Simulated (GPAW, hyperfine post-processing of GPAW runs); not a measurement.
# NaFeF3: isotropic lines and sites in a paramagnetic 23Na spectrum

Calculated values: DFT, revPBE+U, plane-wave PAW, GPAW setups, collinear spin, scalar-relativistic (GPAW), contact and point-dipole shifts scaled to 340 K with Θ = 0 K (a pure Curie law); spin-only moments, above the ordering temperature.

```cif
data_structure
_symmetry_space_group_name_H-M 'P 1'
_symmetry_Int_Tables_number 1
_cell_length_a 5.3400
_cell_length_b 5.3400
_cell_length_c 7.4588
_cell_angle_alpha 90.000
_cell_angle_beta 90.000
_cell_angle_gamma 145.829
_cell_volume 119.46
loop_
_atom_site_label
_atom_site_type_symbol
_atom_site_fract_x
_atom_site_fract_y
_atom_site_fract_z
_atom_site_occupancy
Fe1 Fe 0.00000 0.00000 0.00000 1
Fe2 Fe 0.00000 0.00000 0.50000 1
Na3 Na 0.74975 0.25025 0.25000 1
Na4 Na 0.25025 0.74975 0.75000 1
F5 F 0.36643 0.63357 0.05920 1
F6 F 0.63357 0.36643 0.55920 1
F7 F 0.63357 0.36643 0.94080 1
F8 F 0.36643 0.63357 0.44080 1
F9 F 0.08471 0.91529 0.25000 1
F10 F 0.91529 0.08471 0.75000 1
```

23Na MAS at 11.7 T (131.8 MHz), 60 kHz, 340 K; contact and dipolar shift alone, no orbital or quadrupolar part; lines under 1.5 % of the strongest are left out. Lines of the NMR spectrum (strongest = 100):

```
position (ppm)  intensity
        -368.5        5.5
          86.6         25
         541.7        100
         996.8         84
        1451.9         51
        1906.9         37
        2362.0         11
        2817.1        2.5
```

**Question.** Which lines are isotropic ones rather than spinning sidebands, and which Na atoms give them?

Sidebands are spaced by 455 ppm (the spinning rate over the resonance of 131.8 MHz). An isotropic line need not be the tallest: it is the area-weighted centre of its own family of sidebands, and the one that stays put when the rate is changed. Isotropic shifts: 997 ppm for atom 3 and the 1 atom equivalent to it (10 Fe through links of 88 to 96° (8), 108° (4) and 156° (4)), reduced anisotropy 1355 ppm.

Cost of the run (GPAW, SCF, revPBE+U, spin-polarised, NaFeF3, 10 atoms, k-mesh 6×6×3, cutoff 500 eV): 8.4 min of wall time on 4 MPI ranks of Arm Neoverse V1, shared host.

[Logs are printed without paths, hosts, clocks, repeated set-up lines and the standing remarks that a program may print on its own settings, such as how far it seeks lower states.]

[Hosts, paths, dates, database ids (printed as entryN), source tags and the programs' standing remarks are cut or masked in the printed files.]
